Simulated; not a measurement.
# Monolayer Bi2TeSe2: surface electronic structure

How far below the vacuum do the levels of monolayer Bi2TeSe2 lie, and where along the normal do they sit? Spin–orbit coupling is left out of the bands unless a step names it.

Main program and level: unnamed code; DFT, LDA, plane-wave PAW, default files, scalar-relativistic.

## Step 1: Starting point

It takes space group R3m (No. 160, trigonal). Conventional cell: a = 4.244 Å, b = 4.244 Å, c = 30.739 Å, α = 90.00°, β = 90.00°, γ = 120.00°. Bi has 6 Se at 2.88 to 3.09 Å nearest. Nearest to Bi lie 3 Te at 3.03 Å and 3 Se at 3.12 Å. Te has 3 Bi at 3.03 Å nearest. Nearest to Se lie 3 Bi at 2.88 Å. Nearest to Se lie 6 Bi at 3.09 to 3.12 Å. Farther neighbours and most contacts between anions are not listed.

## Step 2: The crystal that the slab is cut from

The crystal itself, as given and without relaxation, is the reference for what the surface changes.

Input file input.yaml:

```yaml
crystal:
  lattice:
    - [2.121810561, 1.2250278986, 10.2464875018]
    - [-2.121810561, 1.2250278986, 10.2464875018]
    - [0.0, -2.4500557971, 10.2464875018]
  atoms:
    - { symbol: Bi, position: [0.60320906, 0.60320906, 0.60320906] }
    - { symbol: Bi, position: [0.39348756, 0.39348756, 0.39348756] }
    - { symbol: Te, position: [0.78504078, 0.78504078, 0.78504078] }
    - { symbol: Se, position: [0.22068817, 0.22068817, 0.22068817] }
    - { symbol: Se, position: [0.99757442, 0.99757442, 0.99757442] }
kpoints:
  mp_grid: { grid: [8, 8, 8] }
scf:
  occupations: { method: fermi_dirac, width: 0.02 }
  n_extra_bands: 12
hamiltonian:
  xc: lda
  pseudopotentials: { kind: paw }
output:
  forces: true
  stress: true
  efg: { contact_densities: true }
  dos:
    projected: true
    de: 0.05
    e_range: [-30, 12]
    nscf_kmesh: { grid: [12, 12, 12] }
```

Command:

```
> dft run input.yaml --threads 2 --pin off --max-ram 6144MiB --backend cpu --events-out ev --progress --plain --runs-dir out
```

Numbers of over 12 decimals in the logs are rounded to 6 here.

Output:

```text
basis.fft_grid_basis auto: the FFT boxes are laid along the combinations [[1, 0, -1], [0, 1, -1], [0, 0, 1]] of the cell's own vectors, 4.244, 4.244 and 10.535 Å long. The dense box has 30×30×72 points. Along the cell's own vectors, as sized, it would have 72×72×72, 5.76 times as many. Of the 6 symmetry operations that the crystal satisfies within crystal.symmetry.tolerance (time reversal apart; of a slab, those that [...]
scf.n_extra_bands = 12 over 39 filled bands (N_el = 78.0): the run solves 51 bands
Te, Bi: output.efg is read without spin–orbit coupling, which moves field gradients at and beside such atoms by some per cent and up to a factor of two; PAW files take it under magnetization.noncollinear and magnetization.spin_orbit
Engine: dft, aarch64-unknown-linux-gnu
Pseudopotentials: kind: paw
Pseudopotential: Bi, paw, valence charge 15, recommended cutoff 420 eV (normal), Bi.paw
Pseudopotential: Te, paw, valence charge 16, recommended cutoff 420 eV (normal), Te.paw
Pseudopotential: Se, paw, valence charge 16, recommended cutoff 420 eV (normal), Se.paw
Functional definition: SPW92
  exchange = slater_x
  correlation = pw_c
Crystal: 5 atoms, lattice volume = 159.801 Å³
Basis set: ecut = 420 eV, 3125 PW (Γ), FFT grids on a1−a3, a2−a3, a3
Bands: 51, of which v1, the nominal top of the filled ones, is band 39 counted from 1 (38 counted from 0)
Symmetry: 6 space group operations
Space group: R3m (ITA 160), of the structure as read, at distance tolerance 5.4e-5 Å
k-points: 65 of 512 (time reversal used)
Non-local potential: Bi, projectors of the file, l = 0: 2, l = 1: 2, l = 2: 2, l = 3: 2
Non-local potential: Te, projectors of the file, l = 0: 2, l = 1: 2, l = 2: 2, l = 3: 2
Non-local potential: Se, projectors of the file, l = 0: 2, l = 1: 2, l = 2: 3, l = 3: 1
PAW form: soft (Blöchl's): semilocal exchange-correlation on the pseudo side does not see the compensation charge
PAW frozen core: Bi, regenerated for the run's functional, and the local potential with it (the file was generated under x = pbe(κ = 0.804, μ = 0.219515), c = pbe(β = 0.066725))
PAW frozen core: Te, regenerated for the run's functional, and the local potential with it (the file was generated under x = pbe(κ = 0.804, μ = 0.219515), c = pbe(β = 0.066725))
PAW frozen core: Se, regenerated for the run's functional, and the local potential with it (the file was generated under x = pbe(κ = 0.804, μ = 0.219515), c = pbe(β = 0.066725))
PAW one-centre angular grid: Bi, 590 points (default); XC on 64 Gauss nodes
PAW one-centre angular grid: Te, 590 points (default); XC on 64 Gauss nodes
PAW one-centre angular grid: Se, 590 points (default); XC on 64 Gauss nodes
Initial density: superposition of atomic densities (neutral atoms: chi_scale 0, normalization atom), corrected by the library's trained network
Initial wavefunctions: pseudopotential atomic-orbital guess
Functional: x = slater, c = lda
SCF iter   1: F=—  HF=-41766.927175 eV  |F-HF|=—  |Δ(HF+E_count)|=         —  Δρ=4.10e-3  dr2=3.98e-2  ethr=1.77e-3  ⟨swp⟩=7.7  Hψ=14442  notcnv=0  defer=59
preconditioner: auto → Resta (q_TF=auto, 2.421 Å⁻¹)  ε∞=3.2  [insulator: Δε(μ)=0.482 eV  Ē_g=10.367 eV  σ=0.020 eV  W_gap=1.00  n_scr=42 (ndim 8)  ℏωp=15.5 eV  f_vac=0.056  D(μ)=0.00/eV (n_scr^D=0)  ε∞_Penn≈3.2]
SCF iter   2: F=—  HF=-41766.917940 eV  |F-HF|=—  |Δ(HF+E_count)|=   9.23e-3  Δρ=2.22e-3  dr2=7.88e-3  ethr=5.10e-5  ⟨swp⟩=3.0  Hψ=4757  notcnv=0  defer=324
SCF iter   3: F=—  HF=-41766.917003 eV  |F-HF|=—  |Δ(HF+E_count)|=   9.37e-4  Δρ=1.18e-3  dr2=3.80e-3  ethr=1.01e-5  ⟨swp⟩=2.1  Hψ=3965  notcnv=0  defer=324
SCF iter   4: F=—  HF=-41766.916587 eV  |F-HF|=—  |Δ(HF+E_count)|=   4.16e-4  Δρ=3.66e-4  dr2=6.96e-4  ethr=4.88e-6  ⟨swp⟩=2.0  Hψ=3624  notcnv=0  defer=324
SCF iter   5: F=—  HF=-41766.916498 eV  |F-HF|=—  |Δ(HF+E_count)|=   8.84e-5  Δρ=1.19e-4  dr2=2.51e-5  ethr=8.93e-7  ⟨swp⟩=1.4  Hψ=3143  notcnv=0  defer=324
SCF iter   6: F=—  HF=-41766.916502 eV  |F-HF|=—  |Δ(HF+E_count)|=   4.10e-6  Δρ=3.44e-5  dr2=4.12e-6  ethr=3.22e-8  ⟨swp⟩=2.0  Hψ=5528  notcnv=0  defer=324
SCF iter   7: F=—  HF=-41766.916502 eV  |F-HF|=—  |Δ(HF+E_count)|=   3.61e-7  Δρ=1.43e-5  dr2=4.98e-7  ethr=5.28e-9  ⟨swp⟩=2.0  Hψ=5526  notcnv=0  defer=324
SCF iter   8: F=-41766.916502 eV  HF=-41766.916502 eV  |F-HF|=3.11e-8  |Δ(HF+E_count)|=   1.59e-7  Δρ=5.02e-6  dr2=8.62e-8  ethr=1.28e-10  ⟨swp⟩=13.1  Hψ=17373  notcnv=0
SCF 1 converged in 8 iterations: F = -41766.916502 eV  dr2 = 8.62e-8
  greatest PAW one-centre occupation: 1.000 electrons in one spin orbital (limit 2), on the Se atom at site 3 (counted from 0), in its partial waves of l = 2
NSCF: frozen V_eff on 189 k-points
SCF converged after 8 iterations
Free energy (F): -41766.916502 eV
Harris-Foulkes:  -41766.916502 eV  (|F-HF|=3.11e-8)
Internal energy: -41766.916502 eV  (E = F + TS)
E sigma→0 (E₀):  -41766.916502 eV
Entropy (-TS):   -0.000000 eV (-0.000 meV/atom)
Fermi energy:    7.922259 eV
--- Per-component energies (eV) ---
  E_band       = -1307.373684
  E_kinetic    = 1022.032598
  E_local      = -9956.766932  (includes V_loc(G=0)·N_el)
  E_nonlocal   = -352.381788
  E_hartree    = 4552.157511
  E_xc         = -632.224882
  E_vxc        = -591.061824  (∫ρ·V_xc dr)
  E_paw        = -28868.785397  (= ΣΔE_a)
  E_vpaw       = -533.510247  (= ΣTr[D̂ρ^β])
  E_aug_tail   = -0.002438  (compensation charges beyond the density's cutoff)
  E_ewald      = -7536.048790
  E_core_change = 5.103616  (= ΣΔE_core)
  E_smearing   = -0.000000  (= −TS)
  E_closure    = 0.000000  (closes the sum)
  Σ components = -41766.916502   (vs F -41766.916502, Δ=0.00e0)
--- Forces (eV/Å), atoms counted from 1 ---
  atom   1  Bi     0.00000000     0.00000000     0.05250810
  atom   2  Bi     0.00000000    -0.00000000    -0.04067509
  atom   3  Te     0.00000000    -0.00000000    -0.12630407
  atom   4  Se     0.00000000     0.00000000     0.07264865
  atom   5  Se     0.00000000     0.00000000     0.04179120
  max |Σ_I F_I| component: 3.12e-5 eV/Å
--- Stress (GPa, compression-positive) ---
       -2.682085       0.000000       0.000000
        0.000000      -2.682085      -0.000000
        0.000000      -0.000000      -2.792675
  P = ⅓ Tr σ = -2.7189 GPa (-27.189 kbar)
--- PAW observables at the nuclei: V_zz in 10²¹ V/m², potentials from the cell's mean, atoms counted from 1 ---
  atom   1  Bi V_zz =    +0.140407   η = 0.0000   by run symmetry: allowed
            electrostatic potential = -17827.496006 V   contact ρ = 17837831.945318 e/Å³
  atom   2  Bi V_zz =    +1.278881   η = 0.0000   by run symmetry: allowed
            electrostatic potential = -17827.579938 V   contact ρ = 17837773.705978 e/Å³
  atom   3  Te V_zz =    +1.369584   η = 0.0000   by run symmetry: allowed
            electrostatic potential = -8647.389453 V   contact ρ = 1462982.483920 e/Å³
  atom   4  Se V_zz =    -5.384345   η = 0.0000   by run symmetry: allowed
            electrostatic potential = -4711.384381 V   contact ρ = 261637.269280 e/Å³
  atom   5  Se V_zz =    +5.136257   η = 0.0000   by run symmetry: allowed
            electrostatic potential = -4711.471123 V   contact ρ = 261633.660807 e/Å³
--- Band table (eV; the first three rows and the last of 65) ---
  k-point 0: bands = [... 35 lower, 6.4255, 7.1364, 7.1364, 7.6649, 8.1558, 9.2428, 9.2428, 9.9559, ... 8 higher]
  k-point 1: bands = [... 35 lower, 6.6602, 6.9985, 7.0103, 7.3069, 8.8922, 9.6266, 9.6640, 9.9378, ... 8 higher]
  k-point 2: bands = [... 35 lower, 6.2577, 6.8075, 6.9454, 7.3635, 8.9441, 9.8822, 9.9532, 10.5862, ... 8 higher]
  k-point 64: bands = [... 35 lower, 6.5168, 7.0728, 7.0728, 7.3377, 8.4622, 9.4156, 9.4156, 9.8637, ... 8 higher]
```

The job ended after 2 min (2 threads of Arm Neoverse V1, shared host; peak memory 0.96 GiB; 4 min of CPU time).

Reading the cycles: dr2 is the Hartree energy of the density residual (eV), the measure of convergence; HF is the Harris–Foulkes estimate of the energy, which meets the free energy F at convergence.

This step gave:

```
free energy                                    : -41766.9165 eV
Fermi energy                                   : 7.922 eV
symmetry operations                            : 6
pressure                                       : -2.719 GPa
gap on the k-mesh                              : 0.4909 eV
zero of energy                                 : valence-band maximum
share of occupied states in no projected shell : 0.0035 of the occupied states in the window
```

The DOS has structure finer than the step of the table below, so its rows give means over 1 eV, whole bins alone (the curve runs from -24.2 to 7.23 eV). Peaks (eV: height): total -22.7: 112; Se 4p -3.0: 2.30, -2.3: 2.17, -0.5: 3.94, 3.8: 1.56; Bi 6p 1.7: 2.76, 2.2: 3.32, 3.3: 2.08, 3.8: 2.53; Te 5p -2.4: 1.26, -0.5: 1.93, 1.7: 0.827, 2.2: 1.17; Bi 6s -12.2: 0.622, -11.1: 1.55, -10.3: 1.81, -9.7: 1.52.

Table of DOS by E, zero at the valence-band maximum; means over each step; 7 of 8 lines; values in states/eV/cell:

```tsv
E (eV)	total	Se 4p	Bi 6p	Te 5p	Bi 6s	Se 4s	Te 5s
-23	18.5	0.0112	0.00117	0.00445	6.5e-5	0.00610	0.00234
-22	1.49	3.3e-4	8.0e-5	6.4e-4	2.8e-6	8.5e-5	1.6e-4
-21	0	0	0	0	0	0	0
-20	0	0	0	0	0	0	0
-19	0	0	0	0	0	0	0
-18	0	0	0	0	0	0	0
-17	0	0	0	0	0	0	0
-16	0	0	0	0	0	0	0
-15	0	0	0	0	0	0	0
-14	0.228	0.00547	0.00935	0.00158	0.0827	0.125	0.00418
-13	1.53	0.0396	0.137	0.0147	0.413	0.866	0.0599
-12	2.70	0.0254	0.245	0.0221	0.339	1.88	0.182
-11	1.64	0.0414	0.0865	0.0585	0.743	0.209	0.496
-10	2.32	0.140	0.0734	0.0227	1.25	0.301	0.531
-9	1.39	0.0586	0.0479	0.0254	0.629	0.183	0.447
-8	0.188	0.00425	0.00329	0.00551	0.0848	0.0374	0.0522
-7	0	0	0	0	0	0	0
-6	0	0	0	0	0	0	0
-5	0.459	0.194	0.203	0.0486	3.9e-4	0.00526	0.00509
-4	2.26	1.00	0.928	0.268	0.0121	0.0209	0.0149
-3	4.52	1.94	1.57	0.835	0.0414	0.0669	0.0408
-2	4.20	1.82	1.22	0.975	0.0544	0.0538	0.0389
-1	5.02	2.90	0.388	1.44	0.171	0.0254	0.0168
0	1.54	0.843	0.0837	0.454	0.124	0.00635	0.00712
1	0.711	0.0972	0.418	0.110	0.00710	0.0463	0.00894
2	4.14	0.657	2.36	0.777	0.0219	0.103	0.0362
3	3.54	0.801	1.96	0.515	0.0161	0.0286	0.0301
4	3.42	1.01	1.58	0.257	0.00292	0.0167	0.0150
5	1.81	0.222	0.290	0.0569	8.1e-4	0.00367	0.00213
6	2.23	0.0198	0.0393	0.0194	8.0e-4	9.7e-4	0.00157
```

Recipe: projected DOS times atomic cross section and asymmetry factor (unpolarised light, 54.7° from the beam), occupied states only, Fermi edge at 300 K, a Lorentzian width of 0.05 eV growing by 0 eV per eV of binding energy, and a resolution of 0.1 eV. Curves are cut 10 eV under the photon energy, above any shell that the free atom's threshold puts out of reach, or at the lower edge of the window: 11 eV at 21.2 eV, 24.2 eV at 40.8 eV, 24.2 eV at 1486.7 eV, 24.2 eV at 5950 eV and 24.2 eV at 8047.8 eV. Matrix elements of the solid and inelastic losses aren't modelled, nor non-dipole terms, which matter above 3 keV.

How the area divides among the shells (%):

```tsv
shell	21.2 eV	40.8 eV	1486.7 eV	5950 eV	8047.8 eV
Bi 6s	3.7	0.3	2.2	4.5	5.9
Bi 6p	20.4	2.1	1.8	3.5	4.3
Bi 5d	0.0	93.0	81.5	77.5	74.2
Te 5s	0.1	0.2	1.6	2.6	3.1
Te 5p	18.0	1.2	2.6	2.8	2.9
Se 4s	0.0	0.6	4.1	5.4	6.2
Se 4p	57.8	2.6	6.2	3.7	3.3
```

Cross sections used, in Mb an electron:

```tsv
shell	21.2 eV	40.8 eV	1486.7 eV	5950 eV	8047.8 eV
Bi 6s	0.44	0.037	5.5e-4	5.3e-5	3.0e-5
Bi 6p	1.4	0.22	3.6e-4	3.2e-5	1.7e-5
Bi 5d	-	2.4	0.0041	1.8e-4	7.5e-5
Te 5s	0.034	0.053	8.4e-4	6.2e-5	3.3e-5
Te 5p	1.4	0.15	6.2e-4	3.1e-5	1.4e-5
Se 4s	-	0.075	0.0011	6.6e-5	3.3e-5
Se 4p	2.0	0.14	6.9e-4	1.9e-5	7.5e-6
```

(Part 1 of 4 ends here.)

[Logs are printed without paths, hosts, clocks, repeated set-up lines and the standing remarks that a program may print on its own settings, such as how far it seeks lower states.]

[Hosts, paths, dates, database ids (printed as entryN), source tags and the programs' standing remarks are cut or masked in the printed files.]

[Maps of the electrostatic potential energy from the program leave out the sawtooth potential of an applied field or a dipole correction, so their vacuum need not be flat; work functions include it.]
